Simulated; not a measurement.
**Monolayer Mg2Al2Se5: surface electronic structure**

Wanted: the bands by layer, the work function or ionisation potential, and valence spectra of monolayer Mg2Al2Se5.

Calculated with an electronic-structure code; DFT, LDA, plane-wave PAW, default files, scalar-relativistic.

**1. Set-up**

The structure is trigonal, space group P-3m1 (No. 164). The conventional cell has a = 3.887 Å, b = 3.887 Å, c = 16.336 Å, α = 90.00°, β = 90.00°, γ = 120.00°. Nearest to Se lie 6 Mg at 2.75 Å. Nearest to Se lie 1 Al at 2.29 Å and 3 Mg at 2.66 Å. Nearest to Se lie 3 Al at 2.48 Å. Al has 4 Se at 2.29 to 2.48 Å nearest. Nearest to Mg lie 6 Se at 2.66 to 2.75 Å. Farther neighbours and most contacts between anions are not listed.

**2. The crystal that the slab is cut from**

The crystal itself, as given and without relaxation, is the reference for what the surface changes.

File input.yaml:

```yaml
crystal:
  lattice:
    - [3.8872864197, 0.0, 0.0]
    - [-1.9436432098, 3.3664887912, 0.0]
    - [0.0, 0.0, 16.33597408]
  atoms:
    - { symbol: Se, position: [0.0, 0.0, 0.5] }
    - { symbol: Se, position: [0.3333333333, 0.6666666667, 0.31594349] }
    - { symbol: Se, position: [0.6666666667, 0.3333333333, 0.68405651] }
    - { symbol: Se, position: [0.3333333333, 0.6666666667, 0.88825057] }
    - { symbol: Se, position: [0.6666666667, 0.3333333333, 0.11174943] }
    - { symbol: Al, position: [0.6666666667, 0.3333333333, 0.824027] }
    - { symbol: Al, position: [0.3333333333, 0.6666666667, 0.175973] }
    - { symbol: Mg, position: [0.6666666667, 0.3333333333, 0.40316883] }
    - { symbol: Mg, position: [0.3333333333, 0.6666666667, 0.59683117] }
kpoints:
  mp_grid: { grid: [12, 12, 2] }
scf:
  occupations: { method: fermi_dirac, width: 0.02 }
  n_extra_bands: 12
hamiltonian:
  xc: lda
  pseudopotentials: { kind: paw }
output:
  forces: true
  stress: true
  efg: { contact_densities: true }
  dos:
    projected: true
    de: 0.05
    e_range: [-30, 12]
    nscf_kmesh: { grid: [12, 12, 4] }
```

Run with:

```console
$ dft run input.yaml --threads 2 --pin off --max-ram 6144MiB --backend cpu --events-out ev --progress --plain --runs-dir out
```

Numbers of over 12 decimals in the logs are rounded to 6 here.

What it wrote:

```text
scf.n_extra_bands = 12 over 53 filled bands (N_el = 106.0): the run solves 65 bands
Engine: dft, aarch64-unknown-linux-gnu
Pseudopotentials: kind: paw
Pseudopotential: Se, paw, valence charge 16, recommended cutoff 420 eV (normal), Se.paw
Pseudopotential: Al, paw, valence charge 3, recommended cutoff 420 eV (normal), Al.paw
Pseudopotential: Mg, paw, valence charge 10, recommended cutoff 420 eV (normal), Mg.paw
Functional definition: SPW92
  exchange = slater_x
  correlation = pw_c
Crystal: 9 atoms, lattice volume = 213.781 Å³
Basis set: ecut = 420 eV, 4219 PW (Γ)
Bands: 65, of which v1, the nominal top of the filled ones, is band 53 counted from 1 (52 counted from 0)
Symmetry: 12 space group operations
Space group: P-3m1 (ITA 164), of the structure as read, at distance tolerance 6.0e-5 Å
k-points: 38 of 288
Non-local potential: Se, projectors of the file, l = 0: 2, l = 1: 2, l = 2: 3, l = 3: 1
Non-local potential: Al, projectors of the file, l = 0: 2, l = 1: 2, l = 2: 1
Non-local potential: Mg, projectors of the file, l = 0: 3, l = 1: 2, l = 2: 1
PAW form: soft (Blöchl's): semilocal exchange-correlation on the pseudo side does not see the compensation charge
PAW frozen core: Se, regenerated for the run's functional, and the local potential with it (the file was generated under x = pbe(κ = 0.804, μ = 0.219515), c = pbe(β = 0.066725))
PAW frozen core: Al, regenerated for the run's functional, and the local potential with it (the file was generated under x = pbe(κ = 0.804, μ = 0.219515), c = pbe(β = 0.066725))
PAW frozen core: Mg, regenerated for the run's functional, and the local potential with it (the file was generated under x = pbe(κ = 0.804, μ = 0.219515), c = pbe(β = 0.066725))
PAW one-centre angular grid: Se, 590 points (default); XC on 64 Gauss nodes
PAW one-centre angular grid: Al, 110 points (default); XC on 64 Gauss nodes
PAW one-centre angular grid: Mg, 110 points (default); XC on 64 Gauss nodes
Initial density: superposition of atomic densities (neutral atoms: chi_scale 0, normalization atom), corrected by the library's trained network
Initial wavefunctions: pseudopotential atomic-orbital guess
Functional: x = slater, c = lda
SCF iter   1: F=—  HF=-31754.454171 eV  |F-HF|=—  |Δ(HF+E_count)|=         —  Δρ=4.86e-3  dr2=8.43e-2  ethr=1.77e-3  ⟨swp⟩=6.8  Hψ=9502  notcnv=0  defer=11
preconditioner: auto → Resta (q_TF=auto, 2.427 Å⁻¹)  ε∞=3.7  [insulator: Δε(μ)=1.204 eV  Ē_g=9.840 eV  σ=0.020 eV  W_gap=1.00  n_scr=66 (ndim 8)  ℏωp=16.1 eV  f_vac=0.072  D(μ)=0.00/eV (n_scr^D=0)  ε∞_Penn≈3.7]
SCF iter   2: F=—  HF=-31754.436441 eV  |F-HF|=—  |Δ(HF+E_count)|=   1.77e-2  Δρ=2.42e-3  dr2=7.68e-3  ethr=7.96e-5  ⟨swp⟩=2.3  Hψ=4090  notcnv=0  defer=233
SCF iter   3: F=—  HF=-31754.434652 eV  |F-HF|=—  |Δ(HF+E_count)|=   1.79e-3  Δρ=9.85e-4  dr2=2.01e-3  ethr=7.24e-6  ⟨swp⟩=2.0  Hψ=3693  notcnv=0  defer=233
SCF iter   4: F=—  HF=-31754.434311 eV  |F-HF|=—  |Δ(HF+E_count)|=   3.41e-4  Δρ=2.07e-4  dr2=1.54e-4  ethr=1.90e-6  ⟨swp⟩=2.1  Hψ=2719  notcnv=0  defer=233
SCF iter   5: F=—  HF=-31754.434286 eV  |F-HF|=—  |Δ(HF+E_count)|=   2.52e-5  Δρ=5.68e-5  dr2=1.02e-5  ethr=1.45e-7  ⟨swp⟩=2.0  Hψ=4174  notcnv=0  defer=233
SCF iter   6: F=—  HF=-31754.434310 eV  |F-HF|=—  |Δ(HF+E_count)|=   2.44e-5  Δρ=2.27e-5  dr2=1.88e-6  ethr=9.59e-9  ⟨swp⟩=2.0  Hψ=4184  notcnv=0  defer=233
SCF iter   7: F=—  HF=-31754.434310 eV  |F-HF|=—  |Δ(HF+E_count)|=   4.93e-7  Δρ=6.38e-6  dr2=1.62e-7  ethr=1.78e-9  ⟨swp⟩=2.0  Hψ=4136  notcnv=0  defer=233
SCF iter   8: F=-31754.434310 eV  HF=-31754.434310 eV  |F-HF|=3.67e-9  |Δ(HF+E_count)|=   1.26e-7  Δρ=1.55e-6  dr2=7.73e-9  ethr=9.43e-11  ⟨swp⟩=10.2  Hψ=10604  notcnv=0
SCF 1 converged in 8 iterations: F = -31754.434310 eV  dr2 = 7.73e-9
  greatest PAW one-centre occupation: 1.000 electrons in one spin orbital (limit 2), on the Mg atom at site 8 (counted from 0), in its partial waves of l = 0
NSCF: frozen V_eff on 69 k-points
SCF converged after 8 iterations
Free energy (F): -31754.434310 eV
Harris-Foulkes:  -31754.434310 eV  (|F-HF|=3.67e-9)
Internal energy: -31754.434310 eV  (E = F + TS)
E sigma→0 (E₀):  -31754.434310 eV
Fermi energy:    6.601855 eV
--- Per-component energies (eV) ---
  E_band       = -2719.777013
  E_kinetic    = 799.880103
  E_local      = -19876.479900  (includes V_loc(G=0)·N_el)
  E_nonlocal   = -2735.960555
  E_hartree    = 9358.595063
  E_xc         = -657.388677
  E_vxc        = -630.161693  (∫ρ·V_xc dr)
  E_paw        = -10561.811428  (= ΣΔE_a)
  E_vpaw       = 1005.756975  (= ΣTr[D̂ρ^β])
  E_aug_tail   = -0.003013  (compensation charges beyond the density's cutoff)
  E_ewald      = -8092.765106
  E_core_change = 11.499203  (= ΣΔE_core)
  E_smearing   = -0.000000  (= −TS)
  E_closure    = -0.000000  (closes the sum)
  Σ components = -31754.434310   (vs F -31754.434310, Δ=0.00e0)
--- Forces (eV/Å), atoms counted from 1 ---
  atom   1  Se     0.00000000     0.00000000     0.00000000
  atom   2  Se    -0.00000000    -0.00000000     0.20953202
  atom   3  Se     0.00000000     0.00000000    -0.20953202
  atom   4  Se     0.00000000    -0.00000000    -0.00288327
  atom   5  Se     0.00000000     0.00000000     0.00288327
  atom   6  Al     0.00000000     0.00000000    -0.01149482
  atom   7  Al    -0.00000000    -0.00000000     0.01149482
  atom   8  Mg     0.00000000     0.00000000    -0.11171265
  atom   9  Mg    -0.00000000    -0.00000000     0.11171265
  max |Σ_I F_I| component: 1.39e-17 eV/Å
--- Stress (GPa, compression-positive) ---
       -2.241034      -0.000000       0.000000
       -0.000000      -2.241034       0.000000
        0.000000       0.000000      -1.763882
  P = ⅓ Tr σ = -2.0820 GPa (-20.820 kbar)
--- PAW observables at the nuclei: V_zz in 10²¹ V/m², potentials from the cell's mean, atoms counted from 1 ---
  atom   1  Se V_zz =    -0.248487   η = 0.0000   by run symmetry: allowed
            electrostatic potential = -4708.984137 V   contact ρ = 261616.486512 e/Å³
  atom   2  Se V_zz =   +19.701501   η = 0.0000   by run symmetry: allowed
            electrostatic potential = -4708.902217 V   contact ρ = 261615.554317 e/Å³
  atom   3  Se V_zz =   +19.701501   η = 0.0000   by run symmetry: allowed
            electrostatic potential = -4708.902217 V   contact ρ = 261615.554317 e/Å³
  atom   4  Se V_zz =   -15.711503   η = 0.0000   by run symmetry: allowed
            electrostatic potential = -4707.496515 V   contact ρ = 261622.982714 e/Å³
  atom   5  Se V_zz =   -15.711503   η = 0.0000   by run symmetry: allowed
            electrostatic potential = -4707.496515 V   contact ρ = 261622.982714 e/Å³
  atom   6  Al V_zz =    -2.301012   η = 0.0000   by run symmetry: allowed
            electrostatic potential = -1226.052353 V   contact ρ = 9984.588245 e/Å³
  atom   7  Al V_zz =    -2.301012   η = 0.0000   by run symmetry: allowed
            electrostatic potential = -1226.052353 V   contact ρ = 9984.588245 e/Å³
  atom   8  Mg V_zz =    -0.011910   η = 0.0000   by run symmetry: allowed
            electrostatic potential = -1099.955894 V   contact ρ = 7714.292426 e/Å³
  atom   9  Mg V_zz =    -0.011910   η = 0.0000   by run symmetry: allowed
            electrostatic potential = -1099.955894 V   contact ρ = 7714.292426 e/Å³
--- Band table (eV; the first three rows and the last of 38) ---
  k-point 0: bands = [... 49 lower, 5.8595, 5.8595, 6.0621, 6.0621, 7.0956, 7.6028, 9.2292, 10.0712, ... 8 higher]
  k-point 1: bands = [... 49 lower, 5.8606, 5.8606, 6.0614, 6.0614, 7.3545, 7.4987, 9.2285, 10.1983, ... 8 higher]
  k-point 2: bands = [... 49 lower, 5.5753, 5.7336, 5.8079, 6.0478, 7.5862, 8.0096, 9.5876, 10.0520, ... 8 higher]
  k-point 37: bands = [... 49 lower, 3.6553, 4.3197, 4.3197, 5.1105, 9.2325, 9.2325, 9.2745, 9.3863, ... 8 higher]
```

The job ended after 39 s (2 threads of Arm Neoverse V1, shared host; peak memory 0.74 GiB).

In the SCF lines HF is the Harris–Foulkes energy and dr2 the Hartree energy of the density residual, in eV; the loop may stop once dr2 is under the threshold and the program's other checks hold. Hψ counts applications of the Hamiltonian.

Numbers from this step:

```yaml
free_energy: -31754.4343 eV
fermi_energy: 6.602 eV
symmetry_operations: 12
pressure: -2.082 GPa
gap_on_the_k_mesh: 1.033 eV
zero_of_energy: valence-band maximum
share_of_occupied_states_in_no_projected_shell: 0.0123 of the occupied states in the window
```

The DOS has structure finer than the step of the table below, so its rows give means over 0.5 eV, whole bins alone (the curve runs from -15.5 to 5.52 eV). Peaks (eV: height): total -11.98: 13.4, -4.08: 11.6, -3.48: 9.72, -0.88: 10.8; Se 4p -4.08: 8.78, -3.48: 7.53, -2.38: 6.94, -0.88: 10.2; Se 4s -13.08: 7.65, -11.98: 11.6, -11.68: 8.80; Al 3p 3.62: 2.15, 4.12: 2.17, 4.82: 2.24, 5.22: 2.58; Al 3s -11.98: 0.505, -6.08: 2.17, -5.38: 1.01, 3.12: 1.14.

* holds the states left over by the projection beside any projected weight of its own. Table of DOS by E, zero at the valence-band maximum; means over each step; values in states/eV/cell:

| E (eV) | total | Se 4p | Se 4s | Al 3p | Al 3s | Mg 3s | Mg 3p* |
| --- | --- | --- | --- | --- | --- | --- | --- |
| -14.5 | 0 | 0 | 0 | 0 | 0 | 0 | 0 |
| -14.0 | 0.866 | 0.0130 | 0.617 | 0.0761 | 0.152 | 0.00640 | 0 |
| -13.5 | 3.25 | 0.0408 | 2.43 | 0.461 | 0.302 | 0.00920 | 0 |
| -13.0 | 4.13 | 0.0225 | 3.31 | 0.619 | 0.111 | 0.0637 | 4.3e-6 |
| -12.5 | 2.41 | 0.0198 | 1.81 | 0.210 | 0.0298 | 0.334 | 8.0e-5 |
| -12.0 | 6.78 | 0.0552 | 5.83 | 0.482 | 0.196 | 0.197 | 0.00838 |
| -11.5 | 2.56 | 0.0178 | 2.42 | 0.0452 | 0.0203 | 0.0524 | 0.00847 |
| -11.0 | 0 | 0 | 0 | 0 | 0 | 0 | 0 |
| -10.5 | 0 | 0 | 0 | 0 | 0 | 0 | 0 |
| -10.0 | 0 | 0 | 0 | 0 | 0 | 0 | 0 |
| -9.5 | 0 | 0 | 0 | 0 | 0 | 0 | 0 |
| -9.0 | 0 | 0 | 0 | 0 | 0 | 0 | 0 |
| -8.5 | 0 | 0 | 0 | 0 | 0 | 0 | 0 |
| -8.0 | 0 | 0 | 0 | 0 | 0 | 0 | 0 |
| -7.5 | 0 | 0 | 0 | 0 | 0 | 0 | 0 |
| -7.0 | 0 | 0 | 0 | 0 | 0 | 0 | 0 |
| -6.5 | 0.829 | 0.480 | 0.0180 | 0.0682 | 0.253 | 0.00273 | 0.00784 |
| -6.0 | 3.82 | 2.19 | 0.138 | 0.236 | 1.20 | 0.0175 | 0.0328 |
| -5.5 | 2.52 | 1.49 | 0.179 | 0.0904 | 0.637 | 0.106 | 0.0181 |
| -5.0 | 0.842 | 0.484 | 0.0942 | 0.0400 | 0.191 | 0.0233 | 0.00940 |
| -4.5 | 2.33 | 1.68 | 0.0197 | 0.360 | 0.0192 | 0.234 | 0.0176 |
| -4.0 | 6.41 | 4.75 | 0.137 | 0.943 | 0.0938 | 0.420 | 0.0594 |
| -3.5 | 7.65 | 5.89 | 0.232 | 0.956 | 0.0985 | 0.391 | 0.0885 |
| -3.0 | 5.35 | 4.20 | 0.119 | 0.785 | 0.0576 | 0.122 | 0.0642 |
| -2.5 | 7.56 | 6.49 | 0.128 | 0.585 | 0.0624 | 0.147 | 0.147 |
| -2.0 | 5.62 | 5.13 | 0.0703 | 0.192 | 0.0129 | 0.0905 | 0.123 |
| -1.5 | 5.45 | 5.11 | 0.0475 | 0.0748 | 0.0137 | 0.0569 | 0.140 |
| -1.0 | 6.65 | 6.26 | 0.0415 | 0.118 | 0.0327 | 0.0324 | 0.165 |
| -0.5 | 4.12 | 3.93 | 0.0138 | 0.0669 | 0.00844 | 0.0114 | 0.0829 |
| 0.0 | 0.849 | 0.818 | 0.00117 | 0.0153 | 2.0e-4 | 9.3e-4 | 0.0131 |
| 0.5 | 0 | 0 | 0 | 0 | 0 | 0 | 0 |
| 1.0 | 0.00700 | 8.3e-4 | 0.00156 | 0.00123 | 0.00294 | 3.0e-4 | 1.3e-4 |
| 1.5 | 0.383 | 0.0545 | 0.0517 | 0.132 | 0.0932 | 0.0164 | 0.0354 |
| 2.0 | 2.18 | 0.352 | 0.217 | 0.814 | 0.447 | 0.0867 | 0.261 |
| 2.5 | 3.49 | 0.695 | 0.270 | 1.01 | 0.785 | 0.290 | 0.439 |
| 3.0 | 4.50 | 1.14 | 0.210 | 1.07 | 0.971 | 0.333 | 0.776 |
| 3.5 | 5.21 | 1.27 | 0.260 | 1.36 | 0.872 | 0.490 | 0.952 |
| 4.0 | 3.79 | 0.627 | 0.191 | 1.25 | 0.187 | 0.617 | 0.928 |
| 4.5 | 5.01 | 0.687 | 0.198 | 1.72 | 0.149 | 0.569 | 1.69 |
| 5.0 | 5.80 | 0.744 | 0.140 | 1.90 | 0.0911 | 0.527 | 2.40 |

Maxima picked by a test of local sharpness, so broad peaks and shoulders can be missing; peaks within 0.45 eV of a curve's cut are left out. Valence peaks, by row:

| photon energy (eV) | binding energy (eV) | height (% of the maximum within 13 eV) | main shell | its share (%) |
| --- | --- | --- | --- | --- |
| 21.2 | 6.053 | 29.69 | Se 4p | 95.84 |
| 21.2 | 3.403 | 90.99 | Se 4p | 98.92 |
| 21.2 | 2.403 | 100 | Se 4p | 99.47 |
| 21.2 | 0.9534 | 97.66 | Se 4p | 99.81 |
| 40.8 | 13.2 | 29.65 | Se 4s | 70.46 |
| 40.8 | 12 | 38.53 | Se 4s | 80.2 |
| 40.8 | 6.053 | 43.32 | Se 4p | 59.89 |
| 40.8 | 3.403 | 98.22 | Se 4p | 83.53 |
| 40.8 | 2.453 | 100 | Se 4p | 90.55 |
| 40.8 | 0.9534 | 92 | Se 4p | 96.58 |
| 1487 | 13.15 | 68.49 | Se 4s | 96.41 |
| 1487 | 11.95 | 100 | Se 4s | 97.4 |
| 1487 | 6.053 | 37.28 | Se 4p | 72.35 |
| 1487 | 3.403 | 93.24 | Se 4p | 91.49 |
| 1487 | 2.453 | 98.72 | Se 4p | 95.38 |
| 1487 | 0.9534 | 94 | Se 4p | 98.29 |
| 5950 | 13.15 | 68.05 | Se 4s | 98.51 |
| 5950 | 11.95 | 100 | Se 4s | 98.89 |
| 5950 | 6.003 | 18.73 | Se 4p | 64.6 |
| 5950 | 3.403 | 44.56 | Se 4p | 86.17 |
| 5950 | 2.453 | 45.99 | Se 4p | 92.13 |
| 5950 | 0.9534 | 42.87 | Se 4p | 96.98 |

Recipe: projected DOS times atomic cross section and asymmetry factor (unpolarised light, 54.7° from the beam), occupied states only, Fermi edge at 20 K, a Lorentzian width of 0.1 eV growing by 0.03 eV per eV of binding energy, and a resolution of 0.45 eV. Curves are cut 10 eV under the photon energy, above any shell that the free atom's threshold puts out of reach, or at the lower edge of the window: 11 eV at 21.2 eV, 15.5 eV at 40.8 eV, 15.5 eV at 1486.7 eV and 15.5 eV at 5950 eV. Matrix elements of the solid and inelastic losses aren't modelled, nor non-dipole terms, which matter above 3 keV.

How the area divides among the shells (%):

| shell | 21.2 eV | 40.8 eV | 1486.7 eV | 5950 eV |
| --- | --- | --- | --- | --- |
| Se 4s | 0.0 | 13.3 | 34.7 | 54.5 |
| Se 4p | 99.0 | 72.1 | 61.9 | 43.2 |
| Al 3s | 0.4 | 5.4 | 2.2 | 1.6 |
| Al 3p | 0.3 | 6.7 | 0.5 | 0.1 |
| Mg 3s | 0.2 | 2.0 | 0.8 | 0.5 |

Cross sections used, in Mb an electron:

| shell | 21.2 eV | 40.8 eV | 1486.7 eV | 5950 eV |
| --- | --- | --- | --- | --- |
| Se 4s | - | 0.075 | 0.0011 | 6.6e-5 |
| Se 4p | 2.0 | 0.14 | 6.9e-4 | 1.9e-5 |
| Al 3s | 0.15 | 0.15 | 3.5e-4 | 1.0e-5 |
| Al 3p | 0.070 | 0.10 | 4.0e-5 | 3.1e-7 |
| Mg 3s | 0.12 | 0.085 | 1.8e-4 | 4.8e-6 |

[end of part 1 of 3]

[Logs are printed without paths, hosts, clocks, repeated set-up lines and the standing remarks that a program may print on its own settings, such as how far it seeks lower states.]

[Hosts, paths, dates, database ids (printed as entryN), source tags and the programs' standing remarks are cut or masked in the printed files.]

[Maps of the electrostatic potential energy from the program leave out the sawtooth potential of an applied field or a dipole correction, so their vacuum need not be flat; work functions include it.]
